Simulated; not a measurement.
# The substitutional impurity F_N in GaN (F-43m) at charge 0, part 2 of 2

Wanted: the geometry of F_N at charge 0 in GaN (F-43m), and the states that it brings. We take a cell of 54 host atoms with 1 N taken out and 1 F put in.

Plane-wave PAW DFT, r2SCAN; relaxation and single points of a defect supercell.

So far: The starting structure; Relaxation, r2SCAN.

**3. Levels and charges at this geometry**

Level of this step: plane-wave PAW DFT, r2SCAN; single point of a neutral defect supercell on the structure relaxed with r2SCAN; PAW set soft_1.

This run also reports how far each state near the gap is spread.

Contents of q0.point/input.yaml:

```yaml
crystal:
  checkpoint: "../q0.relax.run"
  host: checkpoint
basis:
  ecutwfc: 500
  xc_grid: 2
hamiltonian:
  xc: r2scan
  pseudopotentials: { kind: paw, paw: { folder: soft_1 } }
kpoints:
  mp_grid: { grid: [2, 2, 2], shift: [0.5, 0.5, 0.5] }
scf:
  occupations: { method: fixed }
  max_iter: 60
output:
  forces: true
  eigenvalues: true
  charged_corrections:
    epsilon: 6.0
    static_epsilon: 10.56
    defect_position: [0.416667, 0.416667, 0.416667]
  eigenstates: { localisation: true }
  populations: true
  band_densities: [{ bands: [v1, v1] }, { bands: [c1, c1] }]
  write_density: true
  write_potential: true
  volumetric_format: npy
checkpoint:
  read: "../q0.relax.run"
  write: "../q0.point.run"
  compress: false
  write_wavefunctions: false
  write_every: 100000
```

The run is started by

```console
$ dft run input.yaml --threads 4 --pin off --max-ram 15073MiB --backend cpu --events-out ev --progress --plain --runs-dir out
```

Numbers of over 12 decimals in the logs are rounded to 6 here.

The program printed:

```text
[...]
crystal.checkpoint: the structure is that of <dir>, a `relax` run, at its step 13: its result, under r2scan at a charge of 0 e; 54 atoms read, 0 with a starting moment; crystal.structure_sha256 for this input is
[...]
Crystal: 54 atoms, lattice volume = 614.353 Å³
Basis set: ecut = 500 eV, 15593 PW (Γ), exchange–correlation on 144×144×144 points (8 copies of the dense FFT grid, shifted against one another)
Bands: 298, of which v1, the nominal top of the filled ones, is band 244 counted from 1 (243 counted from 0)
Symmetry: 1 space group operations
[...]
k-points: 4 of 8 (time reversal used)
[...]
SCF iter   1: F=—  HF=-113183.514125 eV  |F-HF|=—  |Δ(HF+E_count)|=         —  Δρ=1.63e-6  dr2=1.89e-8  dr2_τ=8.89e-10  ethr=1.22e-11  ⟨swp⟩=3.0  Hψ=2938  notcnv=0
[...]
SCF iter   2: F=-113183.514125 eV  HF=-113183.514125 eV  |F-HF|=2.23e-9  |Δ(HF+E_count)|=   3.41e-9  Δρ=1.09e-6  dr2=8.53e-9  dr2_τ=2.05e-10  ethr=3.86e-12  ⟨swp⟩=6.0  Hψ=5950  notcnv=0
SCF 1 converged in 2 iterations: F = -113183.514125 eV  dr2 = 8.53e-9
[...]
SCF converged after 2 iterations
Free energy (F): -113183.514125 eV
[...]
Internal energy: -113183.514125 eV  (E = F + TS)
E sigma→0 (E₀):  -113183.514125 eV
Fermi energy:    10.722844 eV
[...]
--- Forces (eV/Å), atoms counted from 1 ---
  atom   1  Ga     0.00039540    -0.00191507    -0.00231394
  atom   2  N     -0.00063638    -0.00135881     0.00200541
  [... 7 atoms left out ...]
  atom  10  N     -0.00338516    -0.00455788    -0.00505311
  [... 13 atoms left out ...]
  atom  24  N     -0.00336768    -0.00023786     0.00237450
  [... 2 atoms left out ...]
  atom  27  Ga     0.00274522     0.00531330     0.00617001
  atom  28  F     -0.01000786     0.00290098     0.00423238
  atom  29  Ga    -0.00384988    -0.00313123     0.00213253
  [... 2 atoms left out ...]
  atom  32  N      0.00577447    -0.00032346     0.00252359
  atom  33  Ga    -0.00734111    -0.00213282     0.00092035
  atom  34  N      0.00003337     0.00639711     0.00187044
  [... 10 atoms left out ...]
  atom  45  Ga     0.00354538    -0.00436427    -0.00404982
  atom  46  N     -0.00164374    -0.00754515    -0.00810620
  [... 8 atoms left out ...]
  max |Σ_I F_I| component: 5.00e-3 eV/Å
--- Band table (eV) ---
[...]
[... further k-points left out ...]
--- Löwdin populations: 54 sites ---
  site symbol       q [e]
     0     Ga     12.1640
     1      N      5.8055
  [... 7 atoms left out ...]
     9      N      5.8009
  [... 13 atoms left out ...]
    23      N      5.7797
  [... 2 atoms left out ...]
    26     Ga     12.0804
    27      F      7.4373
    28     Ga     12.4409
  [... 2 atoms left out ...]
    31      N      5.7796
    32     Ga     12.4412
    33      N      5.8055
  [... 10 atoms left out ...]
    44     Ga     12.0803
    45      N      5.8008
  [... 8 atoms left out ...]
  spilling = 0.001677 (of n_electrons = 488.000000)
--- Band densities, each state counted as filled ---
  window                                       electrons  max residual (eV)  cut levels
  bands: [v1, v1]                               2.000000             1.5e-9           0
  bands: [c1, c1]                               2.000000             2.7e-5           0
```

It took 57 s on 4 threads of Intel Xeon Platinum 8375C at 2.90GHz (Ice Lake), shared host; peak memory 4.3 GiB.

From eigenstates.tsv, first k-point; energies on the run's zero. The participation number counts the atoms that a state is spread over, of 54; bands count from 0.

```csv
spin,band,energy (eV),occupation,participation,largest share on,share
both,238,8.692,2.00,30.4,N32,0.06
both,239,8.839,2.00,33.5,N54,0.06
both,240,8.874,2.00,32.8,N54,0.06
both,241,9.269,2.00,32.8,N18,0.05
both,242,9.288,2.00,31.8,N18,0.05
both,243,10.409,2.00,10.0,Ga33,0.19
both,244,12.442,0.00,52.1,Ga27,0.03
both,245,13.640,0.00,41.2,Ga27,0.06
both,246,13.884,0.00,41.8,Ga27,0.06
both,247,13.933,0.00,17.2,Ga29,0.14
both,248,14.145,0.00,49.5,Ga27,0.04
```

Under r2SCAN at the first k-point of a 2×2×2 shifted mesh, the highest filled state is spread over 10 of 54 atoms, and the lowest empty one, 2.03 eV above it, is spread over 52 of 54 atoms.

Valence electrons by atom (Löwdin), nearest atoms first, with the excess over far atoms of the same element, which can also hold differences between inequivalent host sites (the log counts sites from 0):

```csv
atom,distance from the centre (Å),electrons,excess
F28,0.96,7.437,-
Ga33,1.80,12.441,0.274
Ga29,1.81,12.441,0.274
Ga45,2.27,12.080,-0.087
Ga27,2.27,12.080,-0.087
N32,3.07,5.780,-0.027
N24,3.08,5.780,-0.027
N46,3.18,5.801,-0.005
```

Smooth density of the highest filled band in the ac plane at fractional y = 0.417, through the centre, with atoms of N and Ga within 0.45 Å of it.

Ten even steps from '0' (0.00 Å⁻³) to '9' (0.25 Å⁻³), each cell a mean:
```
000000000000000000000000000
000000000000000000000000000
000000000000000000000000000
110000000011000000000000001
340000000014200000000000001
133410000134200000000000000
004930000049300000000000000
001210000002200000000000000
000000010000000000000000000
000000122231000000000000000
000000135554200000000000000
000000024554310000000000000
000000011233210000000000000
000000000000000000000000000
000000000000000000000000000
000000000000200000000000000
000000000000000000000000000
000000000000000000000000000
000000000000000000000000000
000000000000000000000000000
000000000000000000000000000
000000000000000000000000000
000000000011000000000100000
000000000000000000000000000
```
Columns run along a (9.5 Å), rows up along c (9.5 Å). Atoms in or near the plane, at fractional coordinates: N at (0.08, 0.09), N at (0.08, 0.42), N at (0.08, 0.75), N at (0.41, 0.08), Ga at (0.33, 0.65), N at (0.42, 0.75), N at (0.76, 0.08), N at (0.75, 0.42), N at (0.75, 0.75).

Smooth density of the lowest empty band in the ac plane at fractional y = 0.417, through the centre, with atoms of N and Ga within 0.45 Å of it.

Values in units of 1e-2 Å⁻³, 13 rows by 16 columns, each cell a mean:
```
0.3 0.1 0.1 0.1 0.2 0.2 0.1 0.1 0.1 0.3 0.5 0.3 0.1 0.1 0.2 0.3
0.2 0.1 0.1 0.1 0.1 0.2 0.3 0.2 0.1 0.1 0.2 0.3 0.1 0.1 0.2 0.2
1.6 1.9 0.4 0.1 0.1 0.7 2.3 1.4 0.1 0.1 0.2 2.0 1.6 0.1 0.1 0.2
0.6 2.3 1.3 0.1 0.3 0.3 2.2 2.1 0.3 0.1 0.1 0.8 2.0 0.5 0.1 0.1
0.2 0.2 0.1 0.4 0.9 0.7 0.5 0.2 0.1 0.2 0.3 0.2 0.2 0.1 0.2 0.3
0.2 0.1 0.1 0.5 1.5 2.0 1.8 0.7 0.2 0.1 0.2 0.2 0.2 0.2 0.2 0.2
0.9 0.5 0.1 0.2 0.4 0.9 1.0 0.7 0.4 0.2 0.2 0.9 0.5 0.2 0.2 0.1
1.3 3.4 0.7 0.1 0.2 0.1 0.1 0.1 0.4 0.6 0.2 2.5 3.8 0.5 0.3 0.2
0.2 1.0 0.7 0.1 0.4 0.3 0.1 0.4 0.2 0.8 0.9 0.4 1.7 0.5 0.2 0.4
0.3 0.1 0.1 0.2 0.4 0.3 0.1 0.2 0.2 0.2 0.7 0.6 0.2 0.1 0.2 0.3
0.4 0.3 0.1 0.2 0.1 0.2 0.2 0.1 0.0 0.0 0.1 0.3 0.2 0.2 0.1 0.1
1.5 2.7 0.6 0.1 0.1 0.7 2.5 1.0 0.1 0.1 0.2 1.8 2.8 0.4 0.1 0.1
0.2 0.9 0.6 0.1 0.2 0.2 1.0 0.9 0.2 0.3 0.3 0.4 1.3 0.7 0.1 0.2
```
Columns run along a (9.5 Å), rows up along c (9.5 Å). Atoms in or near the plane, at fractional coordinates: N at (0.08, 0.09), N at (0.08, 0.42), N at (0.08, 0.75), N at (0.41, 0.08), Ga at (0.33, 0.65), N at (0.42, 0.75), N at (0.76, 0.08), N at (0.75, 0.42), N at (0.75, 0.75).

Valence density in the ac plane at fractional y = 0.417, through the centre, with atoms of N and Ga within 0.45 Å of it. It is the smooth field of the valence electrons, not physical close to the nuclei.

Values in e/Å³, 13 rows by 16 columns, each cell a mean:
```
0.7 0.3 0.3 0.3 0.7 0.9 0.4 0.4 0.3 0.5 1.0 0.5 0.3 0.3 0.3 0.8
0.7 0.4 0.1 0.1 0.2 0.6 0.6 0.2 0.1 0.1 0.5 0.6 0.3 0.1 0.1 0.4
2.0 2.3 0.6 0.1 0.2 1.1 2.6 1.3 0.2 0.1 0.7 2.4 1.8 0.4 0.1 0.4
1.3 2.8 1.8 0.5 0.7 0.8 2.4 2.6 0.8 0.4 0.5 1.8 2.9 1.2 0.4 0.5
0.7 0.6 0.6 0.5 3.2 4.0 0.6 0.6 0.5 0.6 1.1 0.5 0.6 0.5 0.5 1.1
0.6 0.3 0.1 0.1 0.6 1.8 0.6 0.2 0.1 0.2 0.5 0.5 0.2 0.1 0.1 0.4
1.5 1.5 0.3 0.1 0.1 0.2 0.2 0.1 0.1 0.1 0.6 1.8 1.0 0.2 0.1 0.4
1.7 3.2 1.7 0.3 0.1 0.1 0.3 0.3 0.1 0.1 0.5 2.4 3.1 1.0 0.3 0.4
0.7 1.1 1.1 0.5 0.4 0.2 0.7 1.8 0.7 0.2 0.4 0.7 1.3 0.9 0.5 0.9
0.6 0.2 0.2 0.2 0.5 0.4 0.3 0.7 0.6 0.2 0.4 0.5 0.3 0.2 0.2 0.6
1.0 0.7 0.2 0.1 0.2 0.7 0.8 0.2 0.1 0.1 0.4 0.9 0.5 0.1 0.1 0.3
2.0 3.0 1.2 0.2 0.2 1.2 3.0 1.7 0.3 0.2 0.5 2.4 2.6 0.8 0.2 0.3
0.8 2.0 1.7 0.6 0.6 0.7 1.9 2.2 0.7 0.6 0.6 1.1 2.4 1.5 0.5 0.6
```
Columns run along a (9.5 Å), rows up along c (9.5 Å). Atoms in or near the plane, at fractional coordinates: N at (0.08, 0.09), N at (0.08, 0.42), N at (0.08, 0.75), N at (0.41, 0.08), Ga at (0.33, 0.65), N at (0.42, 0.75), N at (0.76, 0.08), N at (0.75, 0.42), N at (0.75, 0.75).

**4. What came out**

```json
{"charge": "0", "total moment": "none, the run has no spin polarisation", "energy gained in the first finished relaxation of this state as set up": "3.26 eV, from the randomly displaced start", "largest displacement from the ideal sites": "0.97 Å", "neighbours of F28": "Ga 1.88, Ga 1.88, Ga 2.56, Ga 2.56, N 2.66, N 2.66, N 2.66, N 2.66 Å", "move of F28 off its site": "0.97 Å", "highest filled state at the first k-point": "spread over 10 of 54 atoms", "lowest empty state at the first k-point": "2.03 eV above it, spread over 52 of 54 atoms"}
```

What this shows: At charge 0 the cell relaxes by 3.26 eV from its start (a figure that depends in part on that start) in its first finished relaxation; after the last one (r2SCAN) atoms stand up to 0.97 Å from the ideal sites; at the first k-point the highest filled state is spread over 10 of 54 atoms and the lowest empty one lies 2.03 eV above it. place-levels (r2SCAN) holds charge 0 at 0 μB, and puts (+1/0) at 1.92 eV (no change of the lowest state) and (0/−1) at 2.23 eV (with band filling) above the valence top, with a gap of 2.17 eV. The energy fell by 3.264 eV from the randomly displaced start; against the sites as typed, F28 ends farthest off, by 0.97 Å, once the mean shift is taken out. F28 ends 0.96 Å from where it was put, so the defect's name tells the start alone. What this leaves open: r2SCAN makes the gap too small and tends to spread out bound carriers.

[Logs are printed without paths, hosts, clocks, repeated set-up lines and the standing remarks that a program may print on its own settings, such as how far it seeks lower states.]

[Hosts, paths, dates, database ids (printed as entryN), source tags and the programs' standing remarks are cut or masked in the printed files.]

[A defect's name tells the site on which it was built; relaxed atoms can leave that site.]

[For some hosts the program warned that the k-mesh of the response run may be too coarse for force constants and the static dielectric constant; such warnings are not shown here.]
